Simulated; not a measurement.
# The (100) face of CsCl-type CaCd (slab Ca2Cd3): surface electronic structure, part 3 of 4

Wanted: the bands by layer, the work function or ionisation potential, and valence spectra of the (100) face of CsCl-type CaCd (slab Ca2Cd3).

DFT, PBEsol, plane-wave PAW, default files, scalar-relativistic (the session's first sound run).

So far, work function, upper face (eV): step 2 (relaxation) 3.83; step 3 (layer-resolved bands, DOS and potential) 3.77.

## 4. With spin–orbit coupling

This step: DFT, PBEsol, plane-wave PAW, default files, with spin-orbit coupling.

Spin–orbit coupling splits and shifts levels of heavy atoms, so the bands are solved again with spinors.

The input, input.yaml:

```yaml
crystal:
  lattice:
    - [3.80926031, 0.0, 0.0]
    - [0.0, 3.80926031, 0.0]
    - [0.0, 0.0, 23.61852062]
  atoms:
    - { symbol: Cd, position: [0.5, 0.5, 0.6570112567] }
    - { symbol: Ca, position: [1.0, 1.0, 0.5804338794] }
    - { symbol: Cd, position: [0.5, 0.5, 0.5] }
    - { symbol: Ca, position: [1.0, 1.0, 0.4195661206] }
    - { symbol: Cd, position: [0.5, 0.5, 0.3429887433] }
kpoints:
  mp_grid: { grid: [10, 10, 1] }
  band_path:
    path: [[0.5, 0.5, 0.0], [0.0, 0.0, 0.0], [0.5, 0.0, 0.0], [0.5, 0.5, 0.0]]
    npoints: 20
scf:
  occupations: { method: fermi_dirac, width: 0.05 }
  n_extra_bands: 20
hamiltonian:
  xc: pbesol
  pseudopotentials: { kind: paw_fr }
output:
  forces: true
  write_potential: true
  volumetric_format: []
  fatbands: true
magnetization:
  noncollinear: true
  spin_orbit: true
```

Launch:

```bash
> dft run input.yaml --threads 4 --pin off --max-ram 8192MiB --backend cpu --events-out ev --progress --plain --runs-dir out
```

Numbers of over 12 decimals in the logs are rounded to 6 here.

The log of the run:

```text
[...]
non-collinear run that drives no moment, with spin-orbit: no starting moment large enough to seed its density (crystal.atoms[].spin), no starting occupations that ask for one, no magnetisation constraint and no magnetic field, so the semilocal B_xc is pinned to zero
Crystal: 5 atoms, lattice volume = 342.716 Å³
Basis set: ecut = 420 eV, 6703 PW (Γ), exchange–correlation on 54×54×320 points (8 copies of the dense FFT grid, shifted against one another)
Bands: 100, of which v1, the nominal top of the filled ones, is band 80 counted from 1 (79 counted from 0)
Symmetry: 16 space group operations + 16 with time reversal
[...]
k-points: 21 of 100
Projection manifold: j_resolved (fully-relativistic pseudo-atomic orbitals)
[...]
SCF iter   1: F=—  HF=-28148.653944 eV  |F-HF|=—  |Δ(HF+E_count)|=         —  Δρ=1.94e-2  dr2=6.91e0  dr2_m=0.00e0 (ungated)  ethr=3.10e-3  |M|=0.00e0 ∫|m|=0.00e0 μB  |m|>n=0.0e0 m-floor=0.0e0 τ_xc=0.0e0  β_m=1.00  ⟨swp⟩=11.1  Hψ=5676  notcnv=0  defer=102
[...]
spin=Noncollinear: LDOS preconditioning applied to the charge; magnetization (m_x, m_y, m_z) channels mix plain (no charge-response kernel on spin).
SCF iter   2: F=—  HF=-28148.143797 eV  |F-HF|=—  |Δ(HF+E_count)|=   5.10e-1  Δρ=2.49e-2  dr2=1.95e0  dr2_m=0.00e0 (ungated)  ethr=3.10e-3  |M|=0.00e0 ∫|m|=0.00e0 μB  |m|>n=0.0e0 m-floor=0.0e0 τ_xc=0.0e0  β_m=0.67  ⟨swp⟩=3.2  Hψ=2384  notcnv=0  defer=172
[...]
SCF iter  10: F=-28147.537198 eV  HF=-28147.537198 eV  |F-HF|=2.87e-8  |Δ(HF+E_count)|=   7.22e-7  Δρ=2.64e-6  dr2=3.89e-8  dr2_m=0.00e0 (ungated)  ethr=1.25e-10  |M|=0.00e0 ∫|m|=0.00e0 μB  |m|>n=0.0e0 m-floor=0.0e0 τ_xc=0.0e0  ⟨swp⟩=18.2  Hψ=8941  notcnv=0
SCF 1 converged in 10 iterations: F = -28147.537198 eV  dr2 = 3.89e-8
[...]
SCF converged after 10 iterations
Magnetization: |M| = 0.0000 μB,  M = (+0.0000, +0.0000, +0.0000) μB
Absolute magnetization: 0.0000 μB (∫|m|)
  site 0: m = (+0.0000, +0.0000, +0.0000) μB, |m| = 0.0000 μB  (R = 1.34 Å)
  site 1: m = (+0.0000, +0.0000, +0.0000) μB, |m| = 0.0000 μB  (R = 1.34 Å)
  site 2: m = (+0.0000, +0.0000, +0.0000) μB, |m| = 0.0000 μB  (R = 1.36 Å)
  site 3: m = (+0.0000, +0.0000, +0.0000) μB, |m| = 0.0000 μB  (R = 1.34 Å)
  site 4: m = (+0.0000, +0.0000, +0.0000) μB, |m| = 0.0000 μB  (R = 1.34 Å)
Free energy (F): -28147.537198 eV
[...]
Internal energy: -28147.496680 eV  (E = F + TS)
E sigma→0 (E₀):  -28147.516939 eV
Entropy (-TS):   -0.040518 eV (-8.104 meV/atom)
Fermi energy:    1.688266 eV
[...]
--- Forces (eV/Å), atoms counted from 1 ---
  atom   1  Cd    -0.00000000     0.00000000    -0.02179307
  atom   2  Ca     0.00000000     0.00000000    -0.10615297
  atom   3  Cd    -0.00000000    -0.00000000     0.00000000
  atom   4  Ca     0.00000000     0.00000000     0.10615297
  atom   5  Cd     0.00000000     0.00000000     0.02179307
  max |Σ_I F_I| component: 2.78e-17 eV/Å
--- Band table (eV; the first three rows and the last of 21) ---
  k-point 0: bands = [... 76 lower, 0.2035, 0.2035, 1.9037, 1.9037, 3.0421, 3.0421, 3.1605, 3.1605, ... 16 higher]
  k-point 1: bands = [... 76 lower, 0.3169, 0.3169, 1.9852, 1.9852, 2.9133, 2.9133, 3.1464, 3.1464, ... 16 higher]
  k-point 2: bands = [... 76 lower, 0.6464, 0.6464, 2.1486, 2.1486, 2.3236, 2.3236, 2.8590, 2.8590, ... 16 higher]
  k-point 20: bands = [... 76 lower, 1.1217, 1.1217, 1.5047, 1.5047, 1.7420, 1.7420, 1.7495, 1.7495, ... 16 higher]
```

Wall time 2.9 min (4 threads of Arm Neoverse V2, shared host); peak memory 2.9 GiB; 12 min of CPU time.

Numbers from this step:

* free energy: -28147.5372 eV
* energy at zero smearing: -28147.5169 eV
* smearing term TS: 0.04052 eV
* Fermi energy: 1.688 eV
* work function, upper face: 3.786 eV
* work function, lower face: 3.786 eV

Electronic bands along the path, in eV, zero at the Fermi level; # counts the bands kept:

```csv
point,#7,#8,#9,#10,#11,#12,#13,#14
M,-0.57,-0.57,-0.18,-0.18,0.05,0.05,0.06,0.06
halfway,-0.29,-0.29,0.33,0.33,0.41,0.41,1.06,1.06
Γ,-1.49,-1.49,0.21,0.21,1.35,1.35,1.47,1.47
halfway,-0.81,-0.81,0.01,0.01,0.68,0.68,0.80,0.80
X,-2.40,-2.40,-1.25,-1.25,-0.30,-0.30,0.40,0.40
halfway,-1.65,-1.65,-0.65,-0.65,-0.22,-0.22,0.37,0.37
M,-0.57,-0.57,-0.18,-0.18,0.05,0.05,0.06,0.06
```

The two runs compared:

```
                      quantity  this run  base run  difference
work function, upper face (eV)    3.7863    3.7654      0.0209
work function, lower face (eV)    3.7863    3.7654      0.0209
```

Of the bands kept, 6 cross the Fermi level on this path (spinor bands, one electron each).

## 5. Before relaxation

This step: DFT, PBEsol, plane-wave PAW, default files, scalar-relativistic.

The unrelaxed cell shows how much of the result comes from relaxation.

The input, input.yaml:

```yaml
crystal:
  lattice:
    - [3.80926031, 0.0, 0.0]
    - [0.0, 3.80926031, 0.0]
    - [0.0, 0.0, 23.61852062]
  atoms:
    - { symbol: Cd, position: [0.5, 0.5, 0.661282765] }
    - { symbol: Ca, position: [1.0, 1.0, 0.580641382] }
    - { symbol: Cd, position: [0.5, 0.5, 0.5] }
    - { symbol: Ca, position: [1.0, 1.0, 0.419358618] }
    - { symbol: Cd, position: [0.5, 0.5, 0.338717235] }
kpoints:
  mp_grid: { grid: [10, 10, 1] }
scf:
  occupations: { method: fermi_dirac, width: 0.05 }
  n_extra_bands: 10
hamiltonian:
  xc: pbesol
  pseudopotentials: { kind: paw }
output:
  forces: true
  write_potential: true
  volumetric_format: []
  efg: { contact_densities: true }
  dos:
    projected: true
    de: 0.05
    e_range: [-30, 12]
    method: { smearing: { sigma: 0.15, scheme: gaussian } }
  eigenstates:
    kpoints:
      - [0.5, 0.5, 0.0]
      - [0.475, 0.475, 0.0]
      - [0.45, 0.45, 0.0]
      - [0.425, 0.425, 0.0]
      - [0.4, 0.4, 0.0]
      - [0.375, 0.375, 0.0]
      # [... 40 more points ...]
      - [0.5, 0.42857143, 0.0]
      - [0.5, 0.46428571, 0.0]
    e_range: [-8.0, 4.0]
    unfold:
      supercell_matrix: [[1, 0, 0], [0, 1, 0], [0, 0, 1]]
      layers:
        axis: 3
        edges: [0.169359, 0.439519, 0.439619, 0.560381, 0.560481, 0.830641]
```

The log of the run:

```text
[...]
Crystal: 5 atoms, lattice volume = 342.716 Å³
Basis set: ecut = 420 eV, 6703 PW (Γ), exchange–correlation on 54×54×320 points (8 copies of the dense FFT grid, shifted against one another)
Bands: 50, of which v1, the nominal top of the filled ones, is band 40 counted from 1 (39 counted from 0)
Symmetry: 16 space group operations
[...]
k-points: 21 of 100
[...]
SCF iter   1: F=—  HF=-28139.527119 eV  |F-HF|=—  |Δ(HF+E_count)|=         —  Δρ=2.15e-3  dr2=4.11e-2  ethr=1.77e-3  ⟨swp⟩=13.2  Hψ=5352  notcnv=0  defer=16
[...]
SCF iter   9: F=-28139.517194 eV  HF=-28139.517194 eV  |F-HF|=1.84e-8  |Δ(HF+E_count)|=   2.59e-7  Δρ=1.83e-6  dr2=1.72e-8  ethr=1.25e-10  ⟨swp⟩=18.0  Hψ=7267  notcnv=0
SCF 1 converged in 9 iterations: F = -28139.517194 eV  dr2 = 1.72e-8
[...]
SCF converged after 9 iterations
Free energy (F): -28139.517194 eV
[...]
Internal energy: -28139.470147 eV  (E = F + TS)
E sigma→0 (E₀):  -28139.493671 eV
Entropy (-TS):   -0.047047 eV (-9.409 meV/atom)
Fermi energy:    1.749558 eV
[...]
--- Forces (eV/Å), atoms counted from 1 ---
  atom   1  Cd     0.00000000     0.00000000    -0.12575426
  atom   2  Ca     0.00000000     0.00000000    -0.01257795
  atom   3  Cd    -0.00000000     0.00000000     0.00000000
  atom   4  Ca     0.00000000     0.00000000     0.01257795
  atom   5  Cd     0.00000000     0.00000000     0.12575426
  max |Σ_I F_I| component: 7.57e-29 eV/Å
[...]
atom   1  Cd V_zz =    +5.548898   η = 0.0000   by run symmetry: allowed
            electrostatic potential = -7696.711988 V   contact ρ = 1034464.352529 e/Å³
  atom   2  Ca V_zz =    -0.029483   η = 0.0000   by run symmetry: allowed
            electrostatic potential = -2206.720248 V   contact ρ = 41142.538053 e/Å³
  atom   3  Cd V_zz =    +1.669795   η = 0.0000   by run symmetry: allowed
            electrostatic potential = -7696.807828 V   contact ρ = 1034450.924852 e/Å³
  atom   4  Ca V_zz =    -0.029483   η = 0.0000   by run symmetry: allowed
            electrostatic potential = -2206.720248 V   contact ρ = 41142.538053 e/Å³
  atom   5  Cd V_zz =    +5.548898   η = 0.0000   by run symmetry: allowed
            electrostatic potential = -7696.711988 V   contact ρ = 1034464.352529 e/Å³
--- Band table (eV; the first three rows and the last of 21) ---
  k-point 0: bands = [... 36 lower, -3.3990, -2.3171, 0.1786, 1.8967, 3.0769, 3.1930, 4.0197, 4.1877, ... 6 higher]
  k-point 1: bands = [... 36 lower, -3.2890, -2.2439, 0.2936, 1.9785, 2.9560, 3.1851, 3.8439, 4.0041, ... 6 higher]
  k-point 2: bands = [... 36 lower, -2.9659, -2.0245, 0.6281, 2.1831, 2.3414, 2.9224, 3.4013, 3.9028, ... 6 higher]
  k-point 20: bands = [... 36 lower, -0.2501, 1.1159, 1.1159, 1.4863, 1.9113, 1.9113, 1.9143, 1.9143, ... 6 higher]
```

It took 12 s on 4 threads; peak memory 0.95 GiB; 45 s of CPU time.

Numbers from this step:

| Property | Result |
| --- | --- |
| free energy | -28139.5172 eV |
| energy at zero smearing | -28139.4937 eV |
| smearing term TS | 0.04705 eV |
| Fermi energy | 1.750 eV |
| share of occupied states in no projected shell | 0.048 of the occupied states in the window |
| DOS at the Fermi level | 5.309 states/eV/cell |
| work function, upper face | 3.713 eV |
| work function, lower face | 3.713 eV |

A(k,E), total over k along the path and E. Zero: Fermi level.

Values in eV⁻¹, 12 rows by 16 columns, each cell a mean:
```
1.2 2.6 4.6 4.3 4.2 4.0 3.8 3.5 4.2 4.4 2.9 2.6 2.9 3.2 2.3 1.2
1.4 2.4 2.4 2.3 3.4 3.4 2.2 2.6 2.2 1.8 3.1 3.9 3.6 2.4 2.7 1.4
1.4 1.3 2.3 3.2 2.6 1.4 1.3 1.5 2.2 2.1 0.6 0.3 0.4 1.1 0.8 1.4
4.8 4.4 3.3 1.9 0.4 1.0 1.1 1.0 1.1 1.8 2.1 1.9 2.0 2.1 3.9 5.0
2.1 1.0 0.2 0.5 1.0 0.5 0.1 0.2 1.0 1.5 1.0 1.1 1.2 1.2 1.4 2.0
1.0 1.1 0.3 0.0 0.1 0.6 1.0 0.9 0.2 0.1 0.9 0.4 0.9 1.8 1.2 1.0
1.2 1.3 1.4 0.6 0.0 0.0 0.0 0.0 0.0 0.2 1.2 2.3 2.2 1.5 1.6 1.2
0.1 0.7 1.2 1.2 1.1 1.0 0.8 0.9 1.1 1.4 1.5 1.8 1.2 1.0 0.4 0.1
0.0 0.0 0.4 1.2 1.1 0.7 0.4 0.5 1.0 1.1 0.8 0.1 0.1 0.0 0.0 0.0
0.0 0.0 0.0 0.2 1.1 1.0 1.0 1.0 1.0 0.5 0.0 0.0 0.0 0.0 0.0 0.0
0.0 0.0 0.0 0.0 0.0 0.4 0.9 0.7 0.1 0.0 0.0 0.0 0.0 0.0 0.0 0.0
0.0 0.0 0.0 0.0 0.0 0.0 0.0 0.0 0.0 0.0 0.0 0.0 0.0 0.0 0.0 0.0
```
Columns: k along the path (Å⁻¹) from 0 to 2.82; rows upwards: E (eV) from -7.7 to 3.18.

Peaks of A(k,E) at the labelled points: for each region the eleven nearest the zero at most, each over 6 % of that point's highest, and the highest may be left out; weight and spread sum the levels within three half widths or 0.3 eV, so near peaks share levels. Peaks of the spectral function, the first 40 of 82 rows:

```csv
point,weight on,E (eV),A (1/eV),weight near the peak,rms spread of levels (eV)
M,total,-2.76,6.351,1,0
M,total,-2,6.434,1,0
M,total,-0.64,12.76,2,0
M,total,-0.26,6.937,1,0
M,total,0.16,25.5,4,0.002
M,total,1.28,6.535,1,0
M,total,1.6,6.379,1,0
M,total,3.1,6.594,1,0
M,top,-2.76,1.763,0.277,0
M,top,-2,2.89,0.451,0
M,top,-0.64,1.246,0.184,0
M,top,-0.26,2.38,0.344,0
M,top,0.16,12.38,1.948,0.002
M,top,1.28,2.682,0.415,0
M,top,1.6,1.34,0.203,0
M,top,3.1,2.886,0.443,0
M,middle,-2.76,2.819,0.446,0
M,middle,-2,0.65,0.097,0
M,middle,-0.64,10.26,1.631,0
M,middle,-0.26,2.175,0.312,0
M,middle,0.16,0.728,0.103,0.002
M,middle,1.28,1.166,0.169,0
M,middle,1.6,3.699,0.594,0
M,middle,3.1,0.82,0.113,0
Γ,total,-6.08,6.361,1,0
Γ,total,-5.14,6.22,1,0
Γ,total,-4.06,6.28,1,0
Γ,total,-1.58,6.185,1,0
Γ,total,0.14,6.285,1,0
Γ,total,1.34,7.27,2,0.058
Γ,total,1.44,7.479,2,0.058
Γ,total,2.28,7.877,4,0.075
Γ,total,2.44,19.44,4,0.075
Γ,top,-6.08,1.526,0.239,0
Γ,top,-5.14,2.939,0.474,0
Γ,top,-4.06,2.163,0.344,0
Γ,top,-1.58,2.331,0.377,0
Γ,top,0.14,2.605,0.415,0
Γ,top,1.34,2.946,0.827,0.058
Γ,top,1.44,3.146,0.827,0.058
```

The DOS has structure finer than the step of the table below, so its rows give means over 1 eV, whole bins alone (the curve runs from -24.5 to 2.77 eV). Peaks (eV: height): total -22.5: 40.6, -8.6: 84.7; Cd 4d -8.6: 84.4; Cd 5s -4.6: 0.811, -3.3: 2.09, -0.5: 0.444, 2.1: 0.376; Cd 5p* 0.1: 2.97, 1.3: 2.20, 2.2: 5.45; Ca 4s -5.0: 0.581, -4.2: 0.552, -1.3: 0.886, -0.5: 1.03.

* holds the states left over by the projection beside any projected weight of its own, shared among the starred shells. Table of DOS by E, zero at the Fermi level; means over each step; 7 of 8 lines; values in states/eV/cell:

| E (eV) | total | Cd 4d | Cd 5s | Cd 5p* | Ca 4s | Ca 3d* | Ca 4p |
| --- | --- | --- | --- | --- | --- | --- | --- |
| -24 | 0 | 0 | 0 | 0 | 0 | 0 | 0 |
| -23 | 6.01 | 0.00272 | 0.0149 | 3.8e-5 | 0.00584 | 0 | 0 |
| -22 | 5.99 | 0.00268 | 0.0100 | 3.3e-5 | 0.00547 | 0 | 0 |
| -21 | 0 | 0 | 0 | 0 | 0 | 0 | 0 |
| -20 | 0 | 0 | 0 | 0 | 0 | 0 | 0 |
| -19 | 0 | 0 | 0 | 0 | 0 | 0 | 0 |
| -18 | 0 | 0 | 0 | 0 | 0 | 0 | 0 |
| -17 | 0 | 0 | 0 | 0 | 0 | 0 | 0 |
| -16 | 0 | 0 | 0 | 0 | 0 | 0 | 0 |
| -15 | 0 | 0 | 0 | 0 | 0 | 0 | 0 |
| -14 | 0 | 0 | 0 | 0 | 0 | 0 | 0 |
| -13 | 0 | 0 | 0 | 0 | 0 | 0 | 0 |
| -12 | 0 | 0 | 0 | 0 | 0 | 0 | 0 |
| -11 | 0 | 0 | 0 | 0 | 0 | 0 | 0 |
| -10 | 0 | 0 | 0 | 0 | 0 | 0 | 0 |
| -9 | 24.0 | 23.9 | 0.0203 | 0.0129 | 0.0344 | 0.00856 | 0.00502 |
| -8 | 5.98 | 5.97 | 0.00688 | 0.00281 | 0.00293 | 0.00186 | 0.00101 |
| -7 | 0 | 0 | 4.3e-6 | 0 | 4.9e-6 | 0 | 0 |
| -6 | 0.331 | 7.7e-4 | 0.161 | 0.00170 | 0.165 | 9.5e-4 | 0.00164 |
| -5 | 0.962 | 0.00492 | 0.548 | 0.00852 | 0.389 | 0.00482 | 0.00762 |
| -4 | 1.95 | 0.0159 | 1.53 | 0.0366 | 0.331 | 0.0234 | 0.0165 |
| -3 | 2.07 | 0.0120 | 1.78 | 0.107 | 0.101 | 0.0710 | 0.00681 |
| -2 | 1.05 | 0.00452 | 0.527 | 0.115 | 0.330 | 0.0757 | 0.00105 |
| -1 | 1.85 | 0.0108 | 0.327 | 0.429 | 0.798 | 0.284 | 0.00165 |
| 0 | 4.19 | 0.0105 | 0.266 | 2.03 | 0.524 | 1.35 | 0.00104 |
| 1 | 3.32 | 0.00586 | 0.175 | 1.79 | 0.152 | 1.20 | 2.8e-4 |
| 2 | 6.04 | 0.00737 | 0.240 | 3.30 | 0.294 | 2.20 | 3.2e-4 |

The planar mean, electrostatic potential oscillates, so the rows of the table below give means over windows of 1.92 Å about each position, cut where the curve ends. Its maxima inside the range that stand out by 2 % of the span (Å: eV): 9.0: -2.07, 10.9: -1.79, 12.7: -1.79, 14.6: -2.07. Its minima: 8.1: -4.48, 9.9: -8.28, 11.8: -4.50, 13.7: -8.28, 15.5: -4.48.

From the Fermi level. Planar mean, electrostatic potential against z; means over each step:

z (Å), planar mean, electrostatic potential (eV) and a bar from the least value:
```
     0.96       3.71 ##############################
     2.88       3.71 ##############################
     4.80       3.69 ##############################
     6.72       1.60 #######################
     8.64      -3.72 ####
    10.56      -4.66 
    12.48      -3.62 ####
    14.40      -4.80 
    16.32      -0.72 ##############
    18.24       3.62 ##############################
    20.16       3.71 ##############################
    22.08       3.71 ##############################
```

Levels are drawn here with a half width of 0.05 eV, so heights of A(k,E) don't compare between steps with other widths.

The two runs compared:

| quantity | this run | base run | difference |
| --- | --- | --- | --- |
| work function, upper face (eV) | 3.7126 | 3.7654 | -0.0528 |
| work function, lower face (eV) | 3.7126 | 3.7654 | -0.0528 |
| DOS at the Fermi level (states/eV/cell) | 5.3088 | 5.0175 | 0.291 |

One result that differs is the work function, upper face, 3.71 eV against 3.77 eV.

(Part 3 of 4 ends here.)

[Logs are printed without paths, hosts, clocks, repeated set-up lines and the standing remarks that a program may print on its own settings, such as how far it seeks lower states.]

[Hosts, paths, dates, database ids (printed as entryN), source tags and the programs' standing remarks are cut or masked in the printed files.]

[Maps of the electrostatic potential energy from the program leave out the sawtooth potential of an applied field or a dipole correction, so their vacuum need not be flat; work functions include it.]
